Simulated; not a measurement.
# Quasiparticle gap of Cs3Bi2Br9 (P-3m1)

Wanted: the fundamental gap of Cs3Bi2Br9 (P-3m1) with a many-body correction, and what it costs.

Program: an electronic-structure code. Level of theory: r2SCAN, then G0W0 on it, plane waves, PAW. Results are calculated unless marked as measured.

**Experimental background.**

- Gap 2.5 eV: indirect gap from Tauc plot; UV-vis diffuse reflectance, Tauc plot; powder (antisolvent-crystallized powder) (“Cs3Bi2Br9/g-C3N4 Direct Z-Scheme Heterojunction for Enhanced Photocatalytic Reduction of CO2 to CO”, 2023, pmc:10601477).

- Gap 2.6 eV: direct gap from Tauc plot; UV-vis diffuse reflectance, Tauc plot; powder (antisolvent-crystallized powder) (“Cs3Bi2Br9/g-C3N4 Direct Z-Scheme Heterojunction for Enhanced Photocatalytic Reduction of CO2 to CO”, 2023, pmc:10601477).

Most raw output is cut from this account.

### Step 1. Set-up

Symmetry: P-3m1, No. 164, trigonal system. The conventional cell has a = 7.972 Å, b = 7.972 Å, c = 9.867 Å, α = 90.00°, β = 90.00°, γ = 120.00°. Nearest to Cs lie 12 Br at 3.96 to 4.01 Å. Nearest to Cs lie 12 Br at 3.99 to 4.07 Å. Bi has 6 Br at 2.71 to 2.98 Å nearest. Nearest to Br lie 2 Bi at 2.98 Å and 4 Cs at 3.99 to 4.01 Å. Nearest to Br lie 1 Bi at 2.71 Å and 4 Cs at 3.96 to 4.07 Å. Farther neighbours and most contacts between anions are not listed.

The cell and positions come from the Crystallography Open Database and are kept as given unless a step says otherwise. Spin-orbit coupling is left out unless a step names it. The default PAW set here is soft_2. Its files were made with PBE.

### Step 2. Bands along the symmetry lines

Levels along a band path, at the cheap level, show where the edges lie and whether the meshes to come will hold them.

This step: DFT, r2SCAN, plane waves, PAW.

Input file input.yaml:

```yaml
crystal:
  lattice:
    - [7.972, 0.0, 0.0]
    - [-3.986, 6.903954519, 0.0]
    - [0.0, 0.0, 9.867]
  atoms:
    - { symbol: Cs, position: [0.6666666667, 0.3333333333, 0.6669] }
    - { symbol: Cs, position: [0.3333333333, 0.6666666667, 0.3331] }
    - { symbol: Cs, position: [0.0, 0.0, 0.0] }
    - { symbol: Bi, position: [0.6666666667, 0.3333333333, 0.1918] }
    - { symbol: Bi, position: [0.3333333333, 0.6666666667, 0.8082] }
    - { symbol: Br, position: [0.5, 0.5, 0.0] }
    - { symbol: Br, position: [0.5, 0.0, 0.0] }
    - { symbol: Br, position: [0.0, 0.5, 0.0] }
    - { symbol: Br, position: [0.3353, 0.16765, 0.3394] }
    - { symbol: Br, position: [0.83235, 0.16765, 0.3394] }
    - { symbol: Br, position: [0.83235, 0.6647, 0.3394] }
    - { symbol: Br, position: [0.16765, 0.3353, 0.6606] }
    - { symbol: Br, position: [0.16765, 0.83235, 0.6606] }
    - { symbol: Br, position: [0.6647, 0.83235, 0.6606] }
kpoints:
  mp_grid: { grid: [6, 6, 2] }
  band_path:
    path:
      - [[0.0, 0.0, 0.0], [0.5, 0.0, 0.0], [0.33333333, 0.33333333, 0.0], [0.0, 0.0, 0.0], [0.0, 0.0, 0.5], [0.5, 0.0, 0.5], [0.33333333, 0.33333333, 0.5], [0.0, 0.0, 0.5]]
      - [[0.5, 0.0, 0.5], [0.5, 0.0, 0.0]]
      - [[0.33333333, 0.33333333, 0.5], [0.33333333, 0.33333333, 0.0]]
    npoints: 10
hamiltonian:
  xc: r2scan
scf:
  occupations: { method: fermi_dirac, width: 0.02 }
  n_extra_bands: 8
output:
  eigenvalues: true
  write_density: true
  write_potential: true
  elf: true
  volumetric_format: npy
```

Launch:

```
> dft run input.yaml --threads 2 --pin off --max-ram 92160MiB --backend cuda --events-out ev --progress --plain --runs-dir out --devices 1 --max-vram 13GiB  # rebuilt from the run's record
```

The job ended after 14 s (1 × NVIDIA H100 80GB HBM3 (shared by 6 runs) with 2 threads of AMD EPYC 7R13 (Zen 3), shared host; peak memory 2 GiB).

Numbers from this step:

- filled bands: 60
- gap: 2.887 eV
- valence top at: k = (0.067, 0.067, 0.000)
- conduction bottom at: Γ
- least direct gap: 2.892 eV

The gap is indirect, with the least direct gap 0.004 eV higher.

The electronic bands at the labelled points (eV, zero at the top of the highest nominally filled band):

```tsv
point	band 57	band 58	band 59	band 60	band 61	band 62	band 63	band 64
Γ	-0.84	-0.84	-0.79	0.00	2.89	3.58	3.58	4.78
halfway	-0.97	-0.87	-0.72	-0.04	3.28	3.52	3.55	4.63
M	-1.01	-0.68	-0.66	-0.31	3.52	3.54	3.59	4.76
halfway	-0.92	-0.73	-0.59	-0.32	3.27	3.65	3.75	4.89
K	-0.84	-0.84	-0.42	-0.42	3.15	3.79	3.79	5.03
halfway	-0.95	-0.79	-0.78	-0.06	3.36	3.52	3.53	4.75
Γ	-0.84	-0.84	-0.79	0.00	2.89	3.58	3.58	4.78
halfway	-0.73	-0.73	-0.70	-0.21	3.01	3.32	3.32	4.71
A	-0.66	-0.66	-0.66	-0.51	3.11	3.11	3.14	4.67
halfway	-0.82	-0.72	-0.72	-0.31	3.06	3.39	3.55	4.93
L	-0.84	-0.83	-0.51	-0.33	3.22	3.71	3.82	4.87
halfway	-0.92	-0.90	-0.46	-0.33	3.40	3.68	3.79	4.65
H	-1.02	-1.02	-0.37	-0.37	3.68	3.68	3.70	4.41
halfway	-0.85	-0.76	-0.67	-0.29	3.18	3.33	3.67	4.97
A	-0.66	-0.66	-0.66	-0.51	3.11	3.11	3.14	4.67
jump to L	-0.84	-0.83	-0.51	-0.33	3.22	3.71	3.82	4.87
halfway	-0.96	-0.73	-0.63	-0.30	3.31	3.61	3.79	4.76
M	-1.01	-0.68	-0.66	-0.31	3.52	3.54	3.59	4.76
jump to H	-1.02	-1.02	-0.37	-0.37	3.68	3.68	3.70	4.41
halfway	-0.92	-0.92	-0.39	-0.39	3.37	3.73	3.73	4.78
K	-0.84	-0.84	-0.42	-0.42	3.15	3.79	3.79	5.03
```

ELF in the ac plane at fractional y = 0.333, with atoms of Cs and Bi and Br within 0.2 Å of it. It is the smooth field of the valence electrons, not physical close to the nuclei.

Ten even steps from '0' (0.00) to '9' (0.89), each cell a mean:
```
8410015899863000037899
6200003688852000036888
2000000256520000003564
0012210001100111000110
1367753100013688630000
5899997510058999984001
8996799730289966997103
9960079840299600798204
9961179830289722898204
8998899720179999996103
4799997300026999862000
0256641000001344200000
0000000124310000001342
4100002578751000025787
7400014789863000136899
8510015899863111136899
8510015888752233235788
6300014676533444433567
2100001232224311342233
0000000000134311342100
1000000111124433542111
4200002455323455422355
7410015788731233214788
8510016899862000036899
```
Columns run along a (8.0 Å), rows up along c (9.9 Å). Atoms in or near the plane, at fractional coordinates: Cs at (0.67, 0.67), Bi at (0.67, 0.19), Br at (0.17, 0.66).

Electrostatic potential energy in the ac plane at fractional y = 0.333, with atoms of Cs and Bi and Br within 0.2 Å of it. With pseudopotentials it is smooth inside the atoms' cores, unlike the true potential.

Ten even steps from '_' (-54 eV) to '@' (9 eV), each cell a mean:
```
@@@@@@@@@@@@@@@@@@@@@@@@@@@@@@@@@@@@@@@@@@@@
@@@@@@@@@@@@@@@@@@@@@@@@@@@@@@@@@@@@@@@@@@@@
@@@@@@@@@@@@@@@@@@@@@@@@@@@@@@@@@@@@@@@@@@@@
@@@@@@@@@@@@@@@@@@@@@@@@@@@@@@@@@@@@@@@@@@@@
@@@@@@@@@@@@@@@@@@@@@@@@@@%%%%%%@@@@@@@@@@@@
@@@@%%##%%@@@@@@@@@@@@@@%%##****##%%@@@@@@@@
@@%%==....++%%@@@@@@@@%%**++++++++##%%@@@@@@
@@**______..##@@@@@@@@%%++++++++++**%%@@@@@@
@@##..____..##@@@@@@@@%%**++++++++**%%@@@@@@
@@%%++::::**@@@@@@@@@@@@##++++++++##@@@@@@@@
@@@@@@%%%%@@@@@@@@@@@@@@%%%%####%%@@@@@@@@@@
@@@@@@@@@@@@@@@@@@@@@@@@@@@@@@@@@@@@@@@@@@@@
@@@@@@@@@@@@@@@@@@@@@@@@@@@@@@@@@@@@@@@@@@@@
@@@@@@@@@@@@@@@@@@@@@@@@@@@@@@@@@@@@@@@@@@@@
@@@@@@@@@@@@@@@@@@@@@@@@@@@@@@@@@@@@@@@@@@@@
@@@@@@@@@@@@@@@@@@@@@@@@@@@@@@@@@@@@@@@@@@@@
@@@@@@@@@@@@@@@@@@@@@@@@%%######%%%%@@@@@@@@
@@@@@@@@@@@@@@@@@@@@@@%%##==....==##%%@@@@@@
@@@@@@@@@@@@@@@@@@@@@@%%++________**%%@@@@@@
@@@@@@@@@@@@@@@@@@@@@@%%==________++%%@@@@@@
@@@@@@@@@@@@@@@@@@@@@@%%**::____--##%%@@@@@@
@@@@@@@@@@@@@@@@@@@@@@@@%%##****##%%@@@@@@@@
@@@@@@@@@@@@@@@@@@@@@@@@@@@@%%%%@@@@@@@@@@@@
@@@@@@@@@@@@@@@@@@@@@@@@@@@@@@@@@@@@@@@@@@@@
```
Columns run along a (8.0 Å; values clipped at the 3rd and 97th percentile), rows up along c (9.9 Å). Atoms in or near the plane, at fractional coordinates: Cs at (0.67, 0.67), Bi at (0.67, 0.19), Br at (0.17, 0.66).

### Step 3. G0W0 on the 3×3×2 mesh

G0W0 replaces the xc potential by the self-energy, built once from these orbitals. Only a window of levels is corrected, while the sums run over the empty bands that the input names.

This step: G0W0 on r2SCAN, plane waves, PAW.

input.yaml, the sections that differ from step 2:

```yaml
kpoints:
  mp_grid: { grid: [3, 3, 2] }
scf:
  occupations: { method: fixed }
gw:
  n_empty_bands: 1052
  ecut_chi: 90.0
  qp_bands: [v4, c4]
  qp_kpoints: band_edges
  screening: { model: contour_deformation }
# crystal, hamiltonian: as in step 2
# output: removed
```

Wall time 65 s (1 × NVIDIA H100 80GB HBM3 (shared by 6 runs) with 2 threads); peak memory 5.2 GiB.

Numbers from this step:

- bands summed: 1112
- RPA ε∞ on this mesh (eigenvalues): 3.392, 3.392, 3.398
- plane waves in the screening matrix: 1059
- q-points in the mesh: 18
- G0W0 gap on the mesh: 4.025 eV
- k of the valence top: 0, 0, 0
- k of the conduction bottom: 0, 0, 0
- starting gap on the mesh: 2.892 eV
- Z at the valence top: 0.7909
- Z at the conduction bottom: 0.8154
- least direct G0W0 gap on the computed points: 4.025 eV

The gap on the mesh goes from 2.89 eV to 4.02 eV, a correction of +1.13 eV. Between the two edge states, bare exchange in place of the xc potential would open the gap by 5.34 eV, and correlation takes back 4.20 eV.

Limits: finite bands, cutoff and mesh; no spin-orbit coupling. v1 is the top filled band, c1 the lowest empty one. The levels before and after the correction (eV, zero at the valence-band top of each column):

```tsv
	conduction bottom	valence top
Kohn-Sham	2.89	0.00
G0W0	4.02	0.00
```

```tsv
	level	occupation	energy (eV)
Kohn-Sham	Γ v4	2	-0.840
Kohn-Sham	Γ v3	2	-0.839
Kohn-Sham	Γ v2	2	-0.789
Kohn-Sham	Γ v1	2	0.000
Kohn-Sham	Γ c1	0	2.892
Kohn-Sham	Γ c2-c3	0	3.584
Kohn-Sham	Γ c4	0	4.780
G0W0	Γ v4	2	-1.178
G0W0	Γ v3	2	-1.201
G0W0	Γ v2	2	-1.138
G0W0	Γ v1	2	0.000
G0W0	Γ c1	0	4.025
G0W0	Γ c2-c3	0	4.821
G0W0	Γ c4	0	5.991
```

How the two edges are built up, in eV (the quasiparticle level is the starting level plus Σx plus Σc less Vxc):

```tsv
run	edge	start	Σx	Σc	Vxc	Z	QP
G0W0	valence top	2.70	-18.90	1.24	-17.14	0.79	2.17
G0W0	conduction bottom	5.59	-9.57	-2.97	-13.15	0.82	6.19
```

The mesh misses an edge: the r2SCAN gap is 2.89 eV on it and 2.89 eV over path and its own mesh together. Taking the shift of +1.13 eV as rigid gives 4.02 eV for the zone.

### Step 4. What spin-orbit coupling does to the gap

The many-body steps leave out spin-orbit coupling, so its effect is taken from a two-component run, with twice the bands.

This step: DFT, r2SCAN with spin-orbit coupling, plane waves, PAW.

input.yaml, the sections that differ from step 3:

```yaml
kpoints:
  mp_grid: { grid: [6, 6, 2] }
  band_path:
    path:
      - [0.0, 0.0, 0.0]
      - [0.5, 0.0, 0.0]
      - [0.33333333, 0.33333333, 0.0]
      - [0.0, 0.0, 0.5]
      - [0.5, 0.0, 0.5]
      - [0.33333333, 0.33333333, 0.5]
      - [0.066666666, 0.066666666, 0.0]
    npoints: 1
scf:
  occupations: { method: fixed }
  n_extra_bands: 16
magnetization:
  noncollinear: true
  spin_orbit: true
output:
  eigenvalues: true
  write_density: true
  write_potential: true
  elf: true
  volumetric_format: npy
# crystal, hamiltonian: as in step 3
# gw: removed
```

Wall time 18 s (1 × NVIDIA H100 80GB HBM3 (shared by 6 runs) with 2 threads); peak memory 3.1 GiB; 18 s of CPU time.

Numbers from this step:

```
gap                  : 1.992 eV
valence top at       : k = (0.067, 0.067, 0.000)
conduction bottom at : A
least direct gap     : 2.134 eV
```

The gap stands −0.90 eV against r2SCAN, and the conduction bottom moves to (0.000, 0.000, 0.500).

With spin-orbit coupling the r2SCAN gap goes from 2.887 eV to 1.992 eV, a change of −0.895 eV, read at the same corners and edge points and on the mesh. Added to the G0W0 gap, 4.020 eV (4.025 eV on the mesh, less 0.004 eV for edges off it), it gives 3.125 eV.

### Step 5. Outcome

```yaml
r2scan_gap: 2.89 eV, indirect (only 4 meV under the direct gap)
g0w0_gap_on_the_mesh: 4.02 eV, from k = Γ to k = Γ
g0w0_gap_over_the_zone_rigid_shift: 4.02 eV
with_the_spin_orbit_change: 3.13 eV
gw_settings: 3×3×2 mesh, 1052 empty bands, screening to 90 eV
known_limits: not at the basis limit
```

**Reading.** G0W0 changes the gap by +1.13 eV, from 2.89 eV to 4.02 eV on the mesh: the valence edge shifts by −0.53 eV and the conduction edge by +0.61 eV on the run's own scale. Z is 0.79 and 0.82 at the edges, as usual for well-defined quasiparticles. The GW step took 65 s, about 4.7 times the 14 s of the r2SCAN step. Bands and cutoff are finite, so the gap is not at the basis limit. The miss can reach some tenths of an eV and take either sign; the mesh is an error of its own. Against experiment, by G0W0@r2SCAN with the spin-orbit change: the gap of 3.13 eV lies +0.63 eV from the measured 2.5 eV (indirect, 2023); the direct gap of 3.27 eV lies +0.67 eV from the measured 2.6 eV (direct, 2023). An exciton line or allowed optical edge lies below the quasiparticle gap by the binding energy; a forbidden edge can push the onset above it. The calculation has static nuclei and no excitons; a measured gap holds zero-point and thermal motion, which mostly lowers it. A spin-orbit term this large, taken from DFT and added afterwards, is rough: it also changes the screening and the orbitals that GW builds on. The coupling also moves a band edge to another k point, so its change of the gap does not carry over to G0W0 exactly.

[Paths, hosts, dates, memory and timing lines, banners, echoed tables and standing remarks are left out of the program output.]

[Logs are printed without paths, hosts, clocks, repeated set-up lines and the standing remarks that a program may print on its own settings, such as how far it seeks lower states.]

[Runs of the session that timed out or met a known fault of the program may be left out.]

[Cells called generated may have been cut or substituted from an entry of the Crystallography Open Database or the Materials Project.]

[Hosts, paths, dates, database ids (printed as entryN), source tags and the programs' standing remarks are cut or masked in the printed files.]
